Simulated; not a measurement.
# Strain and the band edges of SiO2

Aim: how do the band edges of SiO2 move and split under small strains? The cell was relaxed beforehand at this level; its volume lies 2.9 % under that of the starting entry.

Method: DFT PBEsol, scalar-relativistic, plane waves, PAW; PAW set soft_1.

This is a report of a sequence of runs, with most program output left out.

## Step 1: The structure

It takes space group I2_12_12_1 (No. 24, orthorhombic). Conventional cell: a = 4.207 Å, b = 4.617 Å, c = 15.375 Å, α = 90.00°, β = 90.00°, γ = 90.00°. Si has 4 O at 1.63 to 1.66 Å nearest. Nearest to Si lie 4 O at 1.63 to 1.65 Å. O has 2 Si at 1.63 to 1.65 Å nearest. Nearest to O lie 2 Si at 1.66 Å. O has 2 Si at 1.63 Å nearest. Farther neighbours and most contacts between anions are not listed.

## Step 2: Tighter thresholds

The runs that follow take small differences, which need a base closer to rest than an ordinary relaxation gives.

File input.yaml:

```yaml
crystal:
  lattice:
    - [-2.1036302853, 2.3083684333, 7.6877332199]
    - [2.1036302853, -2.3083684333, 7.6877332199]
    - [2.1036302853, 2.3083684333, -7.6877332199]
  atoms:
    - { symbol: Si, position: [0.1870313236, 0.9370313236, 0.25] }
    - { symbol: Si, position: [0.4400871818, 0.1900871818, 0.25] }
    - { symbol: Si, position: [0.0599128182, 0.3099128182, 0.75] }
    - { symbol: Si, position: [0.3129686764, 0.5629686764, 0.75] }
    - { symbol: O, position: [0.2914667659, 0.1085684572, 0.658970543] }
    - { symbol: O, position: [0.2085332341, 0.8675037771, 0.8171016914] }
    - { symbol: O, position: [0.5504020857, 0.3914315428, 0.6828983086] }
    - { symbol: O, position: [0.0688562715, 0.25, 0.3188562715] }
    - { symbol: O, position: [0.75, 0.0871884228, 0.3371884228] }
    - { symbol: O, position: [0.25, 0.4128115772, 0.1628115772] }
    - { symbol: O, position: [0.4311437285, 0.75, 0.1811437285] }
    - { symbol: O, position: [0.9495979143, 0.6324962229, 0.841029457] }
kpoints:
  mp_grid: { grid: [6, 6, 6] }
hamiltonian:
  xc: pbesol
  pseudopotentials: { kind: paw, paw: { folder: soft_1 }, xc_functional: pbe }
scf:
  occupations: { method: fixed }
output:
  forces: true
  stress: true
  eigenvalues: true
basis:
  ecutwfc: 600.0
relax:
  adjacent_minimum: "off"
  f_tol: 0.001
  max_steps: 60
  cell: { stress_tol: 0.01 }
```

On the command line:

```
$ dft run input.yaml --threads 4 --pin off --max-ram 16384MiB --backend cpu --events-out ev --progress --plain --runs-dir out
```

Run time: 47 s. Hardware: 4 threads of Arm Neoverse V1, shared host; peak memory 0.79 GiB.

Little changed from the start: no atom moved by 0.005 Å and no cell edge by 0.1 %.

Numbers from this step:

- free energy: -6984.7362 eV
- pressure: -9.29e-5 GPa
- energy per atom: -582.0613 eV
- volume per atom: 12.44 Å³/atom
- VBM k: 0, -0.5, 0
- CBM k: 0, 0, 0
- gap on the ground-state mesh: 5.290 eV
- direct gap on the ground-state mesh: 5.352 eV

## Step 3: Curvature at the band edges

Central differences along 13 directions give the curvature at each extremum. Two step lengths are used, which the caption names.

File input.yaml:

```yaml
crystal:
  lattice:
    - [-2.1034952081, 2.3083393245, 7.688039331]
    - [2.1034952081, -2.3083393245, 7.688039331]
    - [2.1034952081, 2.3083393245, -7.688039331]
  atoms:
    - { symbol: Si, position: [0.187028039, 0.937028039, 0.25] }
    - { symbol: Si, position: [0.4400957104, 0.1900957104, 0.25] }
    - { symbol: Si, position: [0.0599042896, 0.3099042896, 0.75] }
    - { symbol: Si, position: [0.312971961, 0.562971961, 0.75] }
    - { symbol: O, position: [0.291474028, 0.108591947, 0.6589953924] }
    - { symbol: O, position: [0.208525972, 0.8675213644, 0.8171179191] }
    - { symbol: O, position: [0.5504034453, 0.391408053, 0.6828820809] }
    - { symbol: O, position: [0.0688582294, 0.25, 0.3188582294] }
    - { symbol: O, position: [0.75, 0.0871510569, 0.3371510569] }
    - { symbol: O, position: [0.25, 0.4128489431, 0.1628489431] }
    - { symbol: O, position: [0.4311417706, 0.75, 0.1811417706] }
    - { symbol: O, position: [0.9495965547, 0.6324786356, 0.8410046076] }
kpoints:
  mp_grid: { grid: [6, 6, 6] }
hamiltonian:
  xc: pbesol
  pseudopotentials: { kind: paw, paw: { folder: soft_1 }, xc_functional: pbe }
scf:
  occupations: { method: gaussian, width: 0.01 }
  n_extra_bands: 18
output:
  eigenvalues: true
  eigenstates:
    kpoints:
      - [0.0, 0.0, 0.0]
      - [-0.002678253, 0.002678253, 0.002678253]
      - [0.002939069, -0.002939069, 0.002939069]
      - [0.009788716, 0.009788716, -0.009788716]
      - [0.000184425, -0.000184425, 0.003972047]
      - [-0.003972047, 0.003972047, -0.000184425]
      - [0.005027856, 0.008815478, -0.005027856]
      - [-0.008815478, -0.005027856, 0.008815478]
      [... 151 more points cut here ...]
basis:
  ecutwfc: 600.0
checkpoint:
  read: start.run
  write: ck
  compress: false
  write_wavefunctions: false
  write_every: 100000
```

Run time: 65 s. Hardware: 4 threads; peak memory 1.2 GiB; 4.3 min of CPU time.

Numbers from this step:

```
free energy                     : -6984.7363 eV
energy per atom                 : -582.0614 eV
gap                             : 5.290 eV
least direct gap at the extrema : 5.352 eV
```

Principal masses from central differences at 0.008 and 0.03 1/Å; none where several bands meet, where no mass tensor could be fitted or where the gap at the point is too small for a parabola. Band extrema:

```tsv
band	point	k1	k2	k3	valleys in the zone	degeneracy	E - E_VBM (eV)	direct gap there (eV)	m1 (m_e)	m2 (m_e)	m3 (m_e)	DOS mass of one valley (m_e)	conductivity mass (m_e)	non-parabolicity (1/eV)
conduction	Γ	0	0	0	1	1	5.29	5.352	0.457	0.47	0.587	0.502	0.499	-
valence	R	0	-0.5	0	2	1	0	7.921	2.94	12.8	42.2	11.7	6.78	-
valence	(-0.62,-0.38,0.38)	0.3758	-0.3758	0.3758	2	1	-0.0057	6.522	2.84	3.17	13.7	4.98	4.05	-
```

The refined gap is 5.290 eV, within a few meV of the value on the ground-state mesh.

## Step 4: Strained cell: uniform, +0.5 %

Uniform scaling of the cell gives the volume potentials and the stiffness against it.

The cell differs from the one that the last finished run ended in (a 8.298 → 8.340 Å, b 8.298 → 8.340 Å, c 8.298 → 8.340 Å).

File input.yaml:

```yaml
crystal:
  lattice:
    - [-2.1140126842, 2.3198810211, 7.7264795276]
    - [2.1140126842, -2.3198810211, 7.7264795276]
    - [2.1140126842, 2.3198810211, -7.7264795276]
  atoms:
    - { symbol: Si, position: [0.187028039, 0.937028039, 0.25] }
    - { symbol: Si, position: [0.4400957104, 0.1900957104, 0.25] }
    - { symbol: Si, position: [0.0599042896, 0.3099042896, 0.75] }
    - { symbol: Si, position: [0.312971961, 0.562971961, 0.75] }
    - { symbol: O, position: [0.291474028, 0.108591947, 0.6589953924] }
    - { symbol: O, position: [0.208525972, 0.8675213644, 0.8171179191] }
    - { symbol: O, position: [0.5504034453, 0.391408053, 0.6828820809] }
    - { symbol: O, position: [0.0688582294, 0.25, 0.3188582294] }
    - { symbol: O, position: [0.75, 0.0871510569, 0.3371510569] }
    - { symbol: O, position: [0.25, 0.4128489431, 0.1628489431] }
    - { symbol: O, position: [0.4311417706, 0.75, 0.1811417706] }
    - { symbol: O, position: [0.9495965547, 0.6324786356, 0.8410046076] }
kpoints:
  mp_grid: { grid: [6, 6, 6] }
hamiltonian:
  xc: pbesol
  pseudopotentials: { kind: paw, paw: { folder: soft_1 }, xc_functional: pbe }
scf:
  occupations: { method: gaussian, width: 0.01 }
  n_extra_bands: 11
output:
  forces: true
  stress: true
  eigenvalues: true
  eigenstates: { kpoints: [[0.0, 0.0, 0.0], [0.5, 0.0, 0.5], [0.0, 0.5, 0.0]] }
  write_potential: true
  volumetric_format: npy
basis:
  ecutwfc: 600.0
relax:
  adjacent_minimum: "off"
  f_tol: 0.002
  max_steps: 30
```

Elapsed: 1.8 min, on 4 threads; peak memory 0.82 GiB.

Relaxation path:

```tsv
step	energy less that of the first step (eV)	largest force component (eV/Å)
1	0.0000	0.2313
2	-0.0061	0.1633
3	-0.0115	0.1186
4	-0.0125	0.0129
5	-0.0125	0.0134
6	-0.0125	0.0085
7	-0.0125	0.0003
8	-0.0125	0.0003
```

The run keeps the 4 symmetry operations that it works with, so distortions that break them were not tested.

The atoms that moved most (Å):

```tsv
atom	dx	dy	dz	length
O9	0.017	0.000	0.000	0.017
O10	-0.017	0.000	0.000	0.017
O12	0.000	0.014	-0.001	0.014
O6	0.000	0.014	0.001	0.014
O5	0.000	-0.014	-0.001	0.014
O7	0.000	-0.014	0.001	0.014
O11	0.000	-0.012	0.000	0.012
O8	0.000	0.012	0.000	0.012
```

Final coordinates:

```xyz
12
Lattice="-2.1140 2.3199 7.7265 2.1140 -2.3199 7.7265 2.1140 2.3199 -7.7265" Properties=species:S:1:pos:R:3 pbc="T T T"
Si    2.1140   -1.1599    6.7531
Si    0.0000    1.1599    2.9373
Si    2.1140    1.1599   -2.9373
Si    2.1140    1.1599    0.9733
O     1.0060    1.9395   -2.0017
O     3.1200    0.3804    2.0017
O     1.1080    1.9395    2.0017
O     1.0570    0.3316    0.0000
O    -0.6720    2.3199    3.8632
O     0.6720    0.0000    3.8632
O     1.0570   -0.3316    7.7265
O     1.1080    2.7003    5.7248
```

From the run's Fermi level; bands 1 to 32 are filled. Levels at the listed points:

```tsv
k1	k2	k3	band 30 (eV)	band 31 (eV)	band 32 (eV)	band 33 (eV)	band 34 (eV)	band 35 (eV)
0	0	0	-2.806	-2.752	-2.664	2.609	4.961	5.078
0.5	0	0.5	-2.915	-2.761	-2.609	5.241	5.365	5.593
0	0.5	0	-2.915	-2.761	-2.609	5.241	5.365	5.593
```

The pressure is -0.89 GPa.

From the first step to the last the energy fell by 0.013 eV, and the largest move was 0.017 Å (O9 and 1 other atom alike).

## Step 5: Strained cell: uniform, -0.5 %

The opposite sign, so that central differences cancel the even orders.

The cell differs from the one that the last finished run ended in (a 8.340 → 8.257 Å, b 8.340 → 8.257 Å, c 8.340 → 8.257 Å).

input.yaml, as its differences from that of step 4:

```diff
@@ -2,5 +2,5 @@
   lattice:
-    - [-2.1140126842, 2.3198810211, 7.7264795276]
-    - [2.1140126842, -2.3198810211, 7.7264795276]
-    - [2.1140126842, 2.3198810211, -7.7264795276]
+    - [-2.0929777321, 2.2967976279, 7.6495991343]
+    - [2.0929777321, -2.2967976279, 7.6495991343]
+    - [2.0929777321, 2.2967976279, -7.6495991343]
   atoms:
```

Elapsed: 92 s, on 4 threads; peak memory 0.8 GiB; 6.1 min of CPU time.

Step by step:

```tsv
step	energy less that of the first step (eV)	largest force component (eV/Å)
1	0.0000	0.2432
2	-0.0063	0.1732
3	-0.0117	0.1299
4	-0.0130	0.0085
5	-0.0130	0.0090
6	-0.0130	0.0045
7	-0.0130	0.0001
```

Forces are held to the 4 operations that the run works with; a distortion that breaks them can't arise in this run.

The atoms that moved most (Å):

```tsv
atom	dx	dy	dz	length
O9	-0.016	0.000	0.000	0.016
O10	0.016	0.000	0.000	0.016
O7	-0.001	0.013	-0.001	0.013
O5	0.001	0.013	0.001	0.013
O6	0.001	-0.013	-0.001	0.013
O12	-0.001	-0.013	0.001	0.013
O8	0.000	-0.012	0.000	0.012
O11	0.000	0.012	0.000	0.012
```

The relaxed structure:

```xyz
12
Lattice="-2.0930 2.2968 7.6496 2.0930 -2.2968 7.6496 2.0930 2.2968 -7.6496" Properties=species:S:1:pos:R:3 pbc="T T T"
Si    2.0930   -1.1484    6.6863
Si    0.0000    1.1484    2.9086
Si    2.0930    1.1484   -2.9086
Si    2.0930    1.1484    0.9633
O     0.9970    1.9470   -1.9797
O     3.0900    0.3498    1.9797
O     1.0959    1.9470    1.9797
O     1.0465    0.3044    0.0000
O    -0.6980    2.2968    3.8248
O     0.6980    0.0000    3.8248
O     1.0465   -0.3044    7.6496
O     1.0959    2.6465    5.6699
```

From the run's Fermi level; bands 1 to 32 are filled. Levels at the listed points:

```tsv
k1	k2	k3	band 30 (eV)	band 31 (eV)	band 32 (eV)	band 33 (eV)	band 34 (eV)	band 35 (eV)
0	0	0	-2.907	-2.853	-2.75	2.681	4.947	4.964
0.5	0	0.5	-2.963	-2.83	-2.681	5.309	5.462	5.786
0	0.5	0	-2.963	-2.83	-2.681	5.309	5.462	5.786
```

The pressure is 0.94 GPa.

## Step 6: Strained cell: along x, +0.5 %

A stretch along x gives the potentials and stresses for that axis.

The cell differs from the one that the last finished run ended in (a 8.257 → 8.301 Å, b 8.257 → 8.301 Å, c 8.257 → 8.301 Å).

input.yaml, as its differences from that of step 5:

```diff
@@ -2,5 +2,5 @@
   lattice:
-    - [-2.0929777321, 2.2967976279, 7.6495991343]
-    - [2.0929777321, -2.2967976279, 7.6495991343]
-    - [2.0929777321, 2.2967976279, -7.6495991343]
+    - [-2.1140126842, 2.3083393245, 7.688039331]
+    - [2.1140126842, -2.3083393245, 7.688039331]
+    - [2.1140126842, 2.3083393245, -7.688039331]
   atoms:
```

Wall time 67 s (4 threads); peak memory 0.81 GiB; 4.4 min of CPU time.

Relaxation path:

```tsv
step	energy less that of the first step (eV)	largest force component (eV/Å)
1	0.0000	0.0913
2	-0.0008	0.0581
3	-0.0015	0.0245
4	-0.0016	0.0021
5	-0.0016	0.0004
```

The run keeps the 4 symmetry operations that it works with, so distortions that break them were not tested.

Final coordinates:

```
Si O
1.0
    -2.11401    2.30834    7.68804
     2.11401   -2.30834    7.68804
     2.11401    2.30834   -7.68804
Si O
4 8
Direct
  0.18706 0.93706 0.25000
  0.43994 0.18994 0.25000
  0.06006 0.31006 0.75000
  0.31294 0.56294 0.75000
  0.29053 0.10847 0.65792
  0.20947 0.86739 0.81794
  0.54945 0.39153 0.68206
  0.06959 0.25000 0.31959
  0.75000 0.08864 0.33864
  0.25000 0.41136 0.16136
  0.43041 0.75000 0.18041
  0.95055 0.63261 0.84208
```

From the run's Fermi level; bands 1 to 32 are filled. Levels at the listed points:

```tsv
k1	k2	k3	band 30 (eV)	band 31 (eV)	band 32 (eV)	band 33 (eV)	band 34 (eV)	band 35 (eV)
0	0	0	-2.836	-2.779	-2.689	2.63	4.963	5.032
0.5	0	0.5	-2.931	-2.782	-2.63	5.267	5.391	5.647
0	0.5	0	-2.931	-2.782	-2.63	5.267	5.391	5.647
```

First to last step the energy falls by 0.002 eV; the largest move, 0.006 Å, is that of O9 and 1 other atom alike.

## Step 7: Strained cell: along x, -0.5 %

The same strain reversed: the difference of the two runs gives the linear term.

The cell differs from the one that the last finished run ended in (α 150.5 → 150.8°; other edges change by under 0.2 %).

input.yaml, as its differences from that of step 6:

```diff
@@ -2,5 +2,5 @@
   lattice:
-    - [-2.1140126842, 2.3083393245, 7.688039331]
-    - [2.1140126842, -2.3083393245, 7.688039331]
-    - [2.1140126842, 2.3083393245, -7.688039331]
+    - [-2.0929777321, 2.3083393245, 7.688039331]
+    - [2.0929777321, -2.3083393245, 7.688039331]
+    - [2.0929777321, 2.3083393245, -7.688039331]
   atoms:
```

It took 64 s on 4 threads; peak memory 0.8 GiB.

Relaxation path:

```tsv
step	energy less that of the first step (eV)	largest force component (eV/Å)
1	0.0000	0.0936
2	-0.0008	0.0598
3	-0.0015	0.0246
4	-0.0016	0.0015
5	-0.0016	0.0015
```

The run keeps the 4 symmetry operations that it works with, so distortions that break them were not tested.

The relaxed structure:

```xyz
12
Lattice="-2.0930 2.3083 7.6880 2.0930 -2.3083 7.6880 2.0930 2.3083 -7.6880" Properties=species:S:1:pos:R:3 pbc="T T T"
Si    2.0930   -1.1542    6.7194
Si    0.0000    1.1542    2.9253
Si    2.0930    1.1542   -2.9253
Si    2.0930    1.1542    0.9687
O     0.9970    1.9477   -1.9908
O     3.0900    0.3606    1.9908
O     1.0960    1.9477    1.9908
O     1.0465    0.3145    0.0000
O    -0.6880    2.3083    3.8440
O     0.6880    0.0000    3.8440
O     1.0465   -0.3145    7.6880
O     1.0960    2.6690    5.6973
```

From the run's Fermi level; bands 1 to 32 are filled. Levels at the listed points:

```tsv
k1	k2	k3	band 30 (eV)	band 31 (eV)	band 32 (eV)	band 33 (eV)	band 34 (eV)	band 35 (eV)
0	0	0	-2.875	-2.827	-2.725	2.66	4.962	4.996
0.5	0	0.5	-2.948	-2.809	-2.66	5.285	5.438	5.733
0	0.5	0	-2.948	-2.809	-2.66	5.285	5.438	5.733
```

First to last step the energy falls by 0.002 eV; the largest move, 0.006 Å, is that of O10 and 1 other atom alike.

## Step 8: Strained cell: along y, +0.5 %

A stretch along y gives the potentials and stresses for that axis.

input.yaml, as its differences from that of step 7:

```diff
@@ -2,5 +2,5 @@
   lattice:
-    - [-2.0929777321, 2.3083393245, 7.688039331]
-    - [2.0929777321, -2.3083393245, 7.688039331]
-    - [2.0929777321, 2.3083393245, -7.688039331]
+    - [-2.1034952081, 2.3198810211, 7.688039331]
+    - [2.1034952081, -2.3198810211, 7.688039331]
+    - [2.1034952081, 2.3198810211, -7.688039331]
   atoms:
```

Run time: 67 s. Hardware: 4 threads; peak memory 0.81 GiB; 4.4 min of CPU time.

From the run's Fermi level; bands 1 to 32 are filled. Levels at the listed points:

```tsv
k1	k2	k3	band 30 (eV)	band 31 (eV)	band 32 (eV)	band 33 (eV)	band 34 (eV)	band 35 (eV)
0	0	0	-2.853	-2.801	-2.704	2.641	4.964	5.035
0.5	0	0.5	-2.935	-2.793	-2.641	5.263	5.41	5.678
0	0.5	0	-2.935	-2.793	-2.641	5.263	5.41	5.678
```

(Part 1 of 2 ends here.)

[Launcher and loader lines and one remark on files are left out of these logs.]

[Logs are printed without paths, hosts, clocks, repeated set-up lines and the standing remarks that a program may print on its own settings, such as how far it seeks lower states.]

[Hosts, paths, dates, database ids (printed as entryN), source tags and the programs' standing remarks are cut or masked in the printed files.]
